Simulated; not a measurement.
# SiC (P6_3mc):V_Si, thermodynamic levels from a 192-atom cell, part 2 of 2

Aim: at which Fermi levels does V_Si in SiC (P6_3mc) change its charge? The model is a cell of 192 host atoms with 1 Si taken out.

Place-levels on HSE06 runs: charge-transition levels and formation energies with image-charge correction and potential alignment at the atomic sites; PAW set soft_1.

So far. Step 5 (Placing the levels, PBEsol, a 2×2×2 shifted mesh): Under PBEsol the gap is 1.91 eV, (0/−1) 0.61 eV; the stage before (PBEsol, at other k-points) gave a gap of 1.92 eV and levels within 0.04 eV of these. Step 6 (Levels against the band edges, HSE06, the zone centre …): Under HSE06 the gap is 2.92 eV, (0/−1) 1.24 eV; the stage before (PBEsol, at other k-points) gave a gap of 1.91 eV and levels within 0.63 eV of these.

In doubt: a hybrid run on one k-point (in some of the runs), which bears on gaps, levels and energies.

### Step 8. Levels against the band edges, HSE06, one point at (¼, ¼, ¼)

A charged cell interacts with its images and the background, and its potential has another zero than the host's. place-levels removes the first by a point-charge model, screened by the static dielectric constant since the ions have relaxed around the charge, and the second by comparing potentials at atoms far from the defect.

The host is a run of the defect-free crystal in the same cutoffs, grids and k-points, so that basis and sampling errors cancel in part in the differences. The host is run in a cell of 48 atoms on a matching mesh. Chemical potentials are energies per atom of Si (diamond), run with the same functional and cutoff.

levels.hybq.yaml reads:

```yaml
host:
  run: host.hybq.run
states: [qm1_M3.hybq.run, q0_M2.hybq.run]
geometry_from:
  qm1_M3.hybq.run: qm1_M3.relax.run
  q0_M2.hybq.run: q0_M2.relax.run
  host.hybq.run: host.relax.run
chemical_potentials:
  Si:
    energy: -636.285588
    dataset: <sha256 of the dataset>
```

Started as:

```console
$ dft place-levels levels.hybq.yaml -- --threads 32 --pin off --max-ram 84787MiB --backend cuda --max-vram 78GiB
```

Numbers of over 12 decimals in the logs are rounded to 6 here.

Output:

```text
[... repeated set-up lines and file paths are left out, and long positions are rounded to six places ...]
(0/-1) 1.257 eV above the valence edge, 1.639 eV under the conduction edge
formation energy of charge 0: +8.328 eV with the Fermi level at the valence edge
formation energy of charge -1: +9.585 eV with the Fermi level at the valence edge
  edges by hse06 of host.levels_from (<dir>), its mesh sampled to repeats of 19.49 Å (the valence edge +0.245 eV and the conduction edge -0.547 eV from those of the host's own run), gap 2.897 eV; the host is sampled to repeats of 19.49 Å
  the defect's cells are sampled to repeats of 19.49 Å, like sampling
  charge 0: +0.000 eV for its dipole among its images, +0.000 omitted
  charge -1: -84575.4124 eV with its correction of +0.263 eV, at epsilon [10.42, 10.42, 10.95], aligned at sites: -0.1117 eV, mean over 105 atomic sites at or beyond 6.16 Å from the host's site at [0.5000, 0.5001, 0.4997] by the defect at [0.5000, 0.5000, [...]
  of the host: (host) the levels' run: a hybrid's levels can ripple along a path where its exchange mesh is coarse, and an extremum then takes the crest, of which none of its warnings tells: converge the edges in the exchange mesh (kpoints.mp_grid)
  of states[1] (q0_M2.hybq.run): stability_check_not_made
  of states[0] (qm1_M3.hybq.run): how wide its charge is, is not read beside other atoms or cores, and a band state would take no correction. [...]
Finding the band edges on the unit cell
Warning: kpoints.mp_grid.shift: disabling space-group detection — at a shift other than 0 and half a step a hybrid functional's run that is held to the crystal's symmetry can end above its lowest state, and by default nothing tells of it, so the full k-mesh [...]
scf.lower_state_search is light: the run mostly follows only what its SCF or, in some runs, a test of equal spin channels shows. [...]
GPUs: using 1 of 1 available (devices: auto). Why no more are available: CUDA_VISIBLE_DEVICES is set in this process's environment, and the program uses only the GPUs that the variable selects. [...]
[...]
hybrid outer 1: dexx = +1.661e-2 eV, tail = 3.32e-5 eV
[...]
iter 4 solved again at ethr=6.21e-12 eV; its pass at ethr=1.95e-10 eV (dr2=2.98e-9 eV) is discarded
SCF iter   4: F=-5326.889418 eV  HF=-5326.889418 eV  |F-HF|=2.60e-10  |Δ(HF+E_count)|=   2.66e-8  Δρ=2.33e-6  dr2=5.00e-8  ethr=6.21e-12  ⟨swp⟩=3.4  Hψ=2870  notcnv=0
SCF 3 converged in 4 iterations: F = -5326.889418 eV  dr2 = 5.00e-8
[...]
hybrid outer 2: dexx = +4.045e-7 eV, tail = 1.04e-7 eV, Δε = 1.68e-3 eV (about 1.35e-4 eV left of the loop's levels)
[...]
NSCF: frozen V_eff on 216 k-points, pencils in batches of 32, up to order 160
[...]
NSCF: frozen V_eff on 13 k-points
[...]
hybrid SCF converged: 2 outer / 11 inner (+6 warm-up), last move |dexx| = 4.05e-7 eV, tail = 1.04e-7 eV
Stability not checked: this state was not tested for a lower state beside it, because the functional holds exact exchange (a hybrid, or Hartree-Fock), whose exchange loop this test does not read (fock_operator; see scf.lower_state_search)
Free energy (F): -5326.889418 eV
Frozen-core exchange: fock
[...]
Internal energy: -5326.889418 eV  (E = F + TS)
E sigma→0 (E₀):  -5326.889418 eV
Fermi energy:    8.702329 eV
[...]
--- Band table (eV; the first three rows and the last of 16) ---
[...]
[... further k-points left out ...]
  band table: 32 of 32 bands, residual norms ≤ 1.0e-3 eV; checked for missing levels (by a randomised test at every k-point, each value within 8.5e-4 eV of the level of its index if none is missing): settled at every k-point; [...]
  guard bands above this table: 4 of the run's 36 bands. The solve was not asked for them (output.publish_guard_bands: true or output.eigenvalues: true publishes all)
Analysis tables were printed to stdout; those that stand in <dir> are files there too
```

The job ended after 7.9 min (32 threads of Arm Neoverse V2, shared host).

Under HSE06 the gap is 2.90 eV, (0/−1) 1.26 eV.

Levels between the charges placed, in eV above the valence top:

```tsv
	gap (eV)	(0/−1)
HSE06	2.90	1.26
```

Corrections by state:

```tsv
charge	moment (μB)	image terms and alignment (eV)	band filling (eV)	ε used	over the lowest of its charge, as the program ranks them, band filling apart (eV)
0	2.0	0.000	-	-	0.000
−1	3.0	0.263	-	principal values (10.42, 10.42, 10.95)	0.000
```

From the program's caveats on the states, each cut to its opening words:

- charge 0 (2 μB), −1 (3 μB): flagged: stability check not made
- charge −1 (3 μB): how wide its charge is, is not read beside other atoms or cores, and a band state would take no correction

Chemical potentials of the elements' reference phases, run alike. Formation energies (elemental references), with the Fermi level at the valence top and at the conduction bottom (gap 2.90 eV):

```tsv
charge	at valence top (eV)	at conduction bottom (eV)	correction included (eV)
0	8.33	8.33	0.00
−1	9.59	6.69	0.26
```

(Fermi level (eV), lowest formation energy (eV)): (0.00, 8.33), (0.26, 8.33), (0.53, 8.33), (0.79, 8.33), (1.05, 8.33), (1.32, 8.27), (1.58, 8.00), (1.84, 7.74), (2.11, 7.48), (2.37, 7.21), (2.63, 6.95), (2.90, 6.69)

### Step 9. Cost and result

Levels between neighbouring charges, in eV above each run's own valence top:

```tsv
	gap (eV)	(0/−1)	GPU time a state at this stage (restarts are quicker than cold starts)
PBEsol, zone centre alone	1.89	0.70	3.1 s
PBEsol, (¼, ¼, ¼)	1.92	0.65	6.8 s
PBEsol, 2×2×2 shifted mesh	1.91	0.61	6.7 s
HSE06 on PBEsol structures, zone centre alone	2.92	1.24	32 s
HSE06 on PBEsol structures, (¼, ¼, ¼)	2.90	1.26	50 s
```

### Step 10. Results

| Property | Result |
| --- | --- |
| gap of the host | 2.90 eV (HSE06) |
| level (0/minus 1) | 1.26 eV above the valence top |
| lowest of the charges placed, just above the valence top (0.02 eV) | 0 |
| lowest of the charges placed, just below the conduction bottom (0.02 eV) | −1 |
| lowest formation energy at mid-gap of the charges run, elemental references | 8.14 eV |

Of the charges placed (−1 and 0), the lowest changes at 1.26 eV (0/−1) above the valence top, in a gap of 2.90 eV. Charges above 0 and below −1 were not placed, so these runs say nothing of levels that involve them. States placed: 0 at 2 μB; −1 at 3 μB. Other spin states or structures, where not listed, weren't placed. Under PBEsol, the change of sampling (the zone centre alone against a 2×2×2 shifted mesh) moves a level by 0.09 eV, which is the scale of doubt on levels at the coarser sampling. Under PBEsol, the change of sampling (the zone centre alone against one point at (¼, ¼, ¼)) moves a level by 0.06 eV, which is the scale of doubt on levels at the coarser sampling. Keep in mind: one k-point off the zone centre stands for the whole zone; the structures are those of PBEsol; force components of up to 0.30 eV/Å remain in a run at the final settings.

Comparison with the measured values:

```
                             quantity  measured           PBEsol            HSE06
band gap (least gap of the host) (eV)      3.03  1.91 (-1.12 eV)  2.90 (-0.13 eV)
```

Measured values from arxiv:1806.04908 (2018).

How well it matches: For the band gap, of the levels listed nearest comes HSE06 (-0.13 eV) and farthest PBEsol (-1.12 eV). Zero-point and thermal motion shift the measured gap.

[Logs are printed without paths, hosts, clocks, repeated set-up lines and the standing remarks that a program may print on its own settings, such as how far it seeks lower states.]

[Hosts, paths, dates, database ids (printed as entryN), source tags and the programs' standing remarks are cut or masked in the printed files.]

[Where a table of states has a column of steps, it counts the stored structures, which are thinned; the runs took as many ionic steps or more.]

[A defect's name tells the site on which it was built; relaxed atoms can leave that site.]

[For some hosts the program warned that the k-mesh of the response run may be too coarse for force constants and the static dielectric constant; such warnings are not shown here.]
